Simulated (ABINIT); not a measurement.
# GaAs (F-43m): a self-consistent loop beyond G0W0, cycle by cycle, part 2 of 2

Wanted: G0W0 and self-consistent gaps of GaAs (F-43m), with the cost of the cycles.

ABINIT 10.8.3; PBE and many-body steps on it, plane waves. Known limits of the many-body steps: not at the basis limit; mesh may overstate the screening; screening runs away on this mesh; no spin-orbit coupling; coarse k mesh.

So far. Step 14 (Self-consistent COHSEX, cycle 4): Against the cycle before, the gap moves by −0.011 eV.

**15. Screening, 4×4×4 mesh, 95 bands, screening to 136.1 eV**

This step: RPA screening on PBE, plane waves, norm-conserving pseudopotentials.

File run.abi:

```
acell 3*1.0 Angstrom
rprim 
  0.000000000000 2.826850000000 2.826850000000
  2.826850000000 0.000000000000 2.826850000000
  2.826850000000 2.826850000000 -0.000000000000
ntypat 2
znucl 31 33
natom 2
typat 1 2
xred 
  0.000000000000 0.000000000000 0.000000000000
  0.250000000000 0.250000000000 0.250000000000
pp_dirpath "pseudos"
pseudos "Ga.upf, As.upf"
ecut 45
ngkpt 4 4 4
nshiftk 1
shiftk 0 0 0
kptopt 1
chksymbreak 0
istwfk *1
occopt 1
irdwfk 1
optdriver 3
nband 95
ecuteps 5
inclvkb 2
awtr 1
symchi 1
gwcalctyp 27
nfreqre 1
nfreqim 0
mbpt_sciss 1.227 eV
nqptdm 1
qptdm 
  0 0 0
indata_prefix "in"
outdata_prefix "out"
tmpdata_prefix "tmp"
```

On the command line:

```
OMP_NUM_THREADS=1 mpirun -n 4 abinit run.abi > log
```

It took 7.2 s on 4 MPI ranks of Intel Xeon Platinum 8488C (Sapphire Rapids), shared host; peak memory 0.99 GiB.

This step gave:

- ε∞ with local fields, on this mesh, along the program's q direction: 52.19
- the same without local fields: 54.13
- plasma frequency: 36.65 eV
- plane waves in the screening matrix: 169

This screening uses the functional's bands under a rigid shift, the mean opening of the cycle before.

**16. Screening, 4×4×4 mesh, 95 bands, screening to 136.1 eV**

This step: RPA screening on PBE from quasiparticle energies and orbitals, plane waves, norm-conserving pseudopotentials.

run.abi: that of step 15 with these lines changed.

```diff
@@ -32,6 +32,12 @@
 nfreqim 0
-mbpt_sciss 1.227 eV
-nqptdm 1
+irdqps 1
+nqptdm 7
 qptdm 
-  0 0 0
+  0.2500000000 0.0000000000 0.0000000000
+  0.5000000000 0.0000000000 0.0000000000
+  0.2500000000 0.2500000000 0.0000000000
+  0.5000000000 0.2500000000 0.0000000000
+  -0.2500000000 0.2500000000 0.0000000000
+  0.5000000000 0.5000000000 0.0000000000
+  -0.2500000000 0.5000000000 0.2500000000
 indata_prefix "in"
```

File mrgscr.stdin:

```
2
merged
q0_SCR
out_SCR
1
```

On the command line:

```
OMP_NUM_THREADS=1 mpirun -n 4 abinit run.abi > log; mrgscr < mrgscr.stdin
```

Elapsed: 32 s, on 4 MPI ranks; peak memory 1.1 GiB; 2.1 min of CPU time.

Numbers from this step:

```
plasma frequency                    : 36.65 eV
plane waves in the screening matrix : 169
```

This screening reads the quasiparticle levels of the cycle before.

**17. Self-consistent COHSEX, cycle 5**

This step: self-consistent COHSEX on PBE, plane waves, norm-conserving pseudopotentials.

run.abi: that of step 16 with these lines changed.

```diff
@@ -23,14 +23,10 @@
 irdwfk 1
-optdriver 3
+optdriver 4
 nband 95
-ecuteps 5
-inclvkb 2
-awtr 1
-symchi 1
 gwcalctyp 27
-nfreqre 1
-nfreqim 0
-irdqps 1
-nqptdm 7
-qptdm 
+ecutsigx 45
+symsigma 0
+nkptgw 8
+kptgw 
+  0.0000000000 0.0000000000 0.0000000000
   0.2500000000 0.0000000000 0.0000000000
@@ -42,2 +38,15 @@
   -0.2500000000 0.5000000000 0.2500000000
+bdgw 
+  20 32
+  20 32
+  20 32
+  20 32
+  20 32
+  20 32
+  20 32
+  20 32
+ecuteps 5
+irdscr 1
+irdqps 1
+rhoqpmix 0.3
 indata_prefix "in"
```

On the command line:

```
OMP_NUM_THREADS=1 mpirun -n 4 abinit run.abi > log
```

Elapsed: 74 s, on 4 MPI ranks; peak memory 1.4 GiB; 4.9 min of CPU time.

This step gave:

| Item | Value |
| --- | --- |
| quasiparticle gap on the mesh | 1.606 eV |
| gap of the density functional on the mesh | 0.5078 eV |
| k of the valence top | 0, 0, 0 |
| k of the conduction bottom | 0, 0, 0 |
| least direct quasiparticle gap on the computed points | 1.606 eV |

Against the cycle before, the gap moves by −0.012 eV.

**18. Side by side**

Times are wall times on 4 MPI ranks of Intel Xeon Platinum 8488C (Sapphire Rapids), shared host, good to a factor of about two. A run's time includes the screening step that it read.

| run | mesh | bands | screening cutoff (eV) | DFT gap (eV) | gap on the mesh (eV) | direct (eV) | ε∞ used | time |
| --- | --- | --- | --- | --- | --- | --- | --- | --- |
| G0W0 | 4×4×4 | 95 | 136.1 | 0.508 | 1.150 | 1.150 | 140.44 | 43 s |
| self-consistent COHSEX, cycle 1 | 4×4×4 | 95 | 136.1 | 0.508 | 1.418 | 1.418 | 140.44 | 2 min |
| self-consistent COHSEX, cycle 2 | 4×4×4 | 95 | 136.1 | 0.508 | 1.604 | 1.604 | 57.90 | 2 min |
| self-consistent COHSEX, cycle 3 | 4×4×4 | 95 | 136.1 | 0.508 | 1.629 | 1.629 | 52.65 | 2 min |
| self-consistent COHSEX, cycle 4 | 4×4×4 | 95 | 136.1 | 0.508 | 1.618 | 1.618 | 52.00 | 1.9 min |
| self-consistent COHSEX, cycle 5 | 4×4×4 | 95 | 136.1 | 0.508 | 1.606 | 1.606 | 52.19 | 1.9 min |

**19. Outcome**

```
G0W0                            : 1.150 eV
self-consistent COHSEX, cycle 1 : 1.418 eV
self-consistent COHSEX, cycle 2 : 1.604 eV
self-consistent COHSEX, cycle 3 : 1.629 eV
self-consistent COHSEX, cycle 4 : 1.618 eV
self-consistent COHSEX, cycle 5 : 1.606 eV
known limits                    : not at the basis limit; mesh may overstate the screening; screening runs away on this mesh; no spin-orbit coupling; coarse k mesh
```

Only the bands that the input lists are updated; the others, empty or deep, keep the functional's energies or take a rigid shift. Self-consistent COHSEX ends at 1.61 eV, +0.46 eV from G0W0, after 5 cycles that took 9.2 min beside the first screening; the last moved the gap by 0.012 eV. Against experiment, by self-consistent COHSEX, cycle 5: the direct gap of 1.61 eV lies +0.10 eV from the measured 1.51 eV (exciton, 77 K, 2020); the direct gap of 1.61 eV lies +0.19 eV from the measured 1.412 ± 0.01 eV (direct, 300 K, 2008); the direct gap of 1.61 eV lies +0.19 eV from the measured 1.42 eV (exciton, 300 K, 2014); the direct gap of 1.61 eV lies +0.19 eV from the measured 1.418 ± 0.005 eV (direct, 300 K, 2008). An exciton line or allowed optical edge lies below the quasiparticle gap by the binding energy; a forbidden edge can push the onset above it. These are gaps on the mesh, at modest bands and cutoff. The calculation has static nuclei and no excitons; a measured gap holds zero-point and thermal motion, which mostly lowers it. Bands and cutoff are finite, so the gap is not at the basis limit. The miss can reach some tenths of an eV and take either sign; the mesh is an error of its own. The 4×4×4 mesh is coarse for this cell, which bears on the long-range parts of exchange and screening. For the PBE start: The RPA ε∞ on this mesh reaches over 25; with a narrow direct gap a coarse mesh can overstate it, and the correction is then too small. For the PBE start: On this mesh the RPA ε∞ passes 90, more than nearly any semiconductor shows; a coarse mesh does this where one point with a narrow direct gap carries much weight. The screening is then too strong, and the G0W0 gap should not be taken as the material's. In the updated screening the q = 0 part is built from Kohn-Sham bands under a rigid shift, the other q from the quasiparticle levels. The many-body steps are scalar-relativistic: spin-orbit coupling is not in them.

[Paths, hosts, dates, memory and timing lines, banners, echoed tables and standing remarks are left out of the program output.]

[Logs are printed without paths, hosts, clocks, repeated set-up lines and the standing remarks that a program may print on its own settings, such as how far it seeks lower states.]

[Runs of the session that timed out or met a known fault of the program may be left out.]

[Hosts, paths, dates, database ids (printed as entryN), source tags and the programs' standing remarks are cut or masked in the printed files.]

[G0W0 gaps are taken among the corrected bands and points alone; a level outside them can change the order at an edge.]

[Where the unnamed code stands beside ABINIT at settings called matched, ABINIT's density can come from a denser mesh and the files from another edition; pairs whose starting gaps differed by over 0.03 eV were left out, so agreement reads better than it is.]
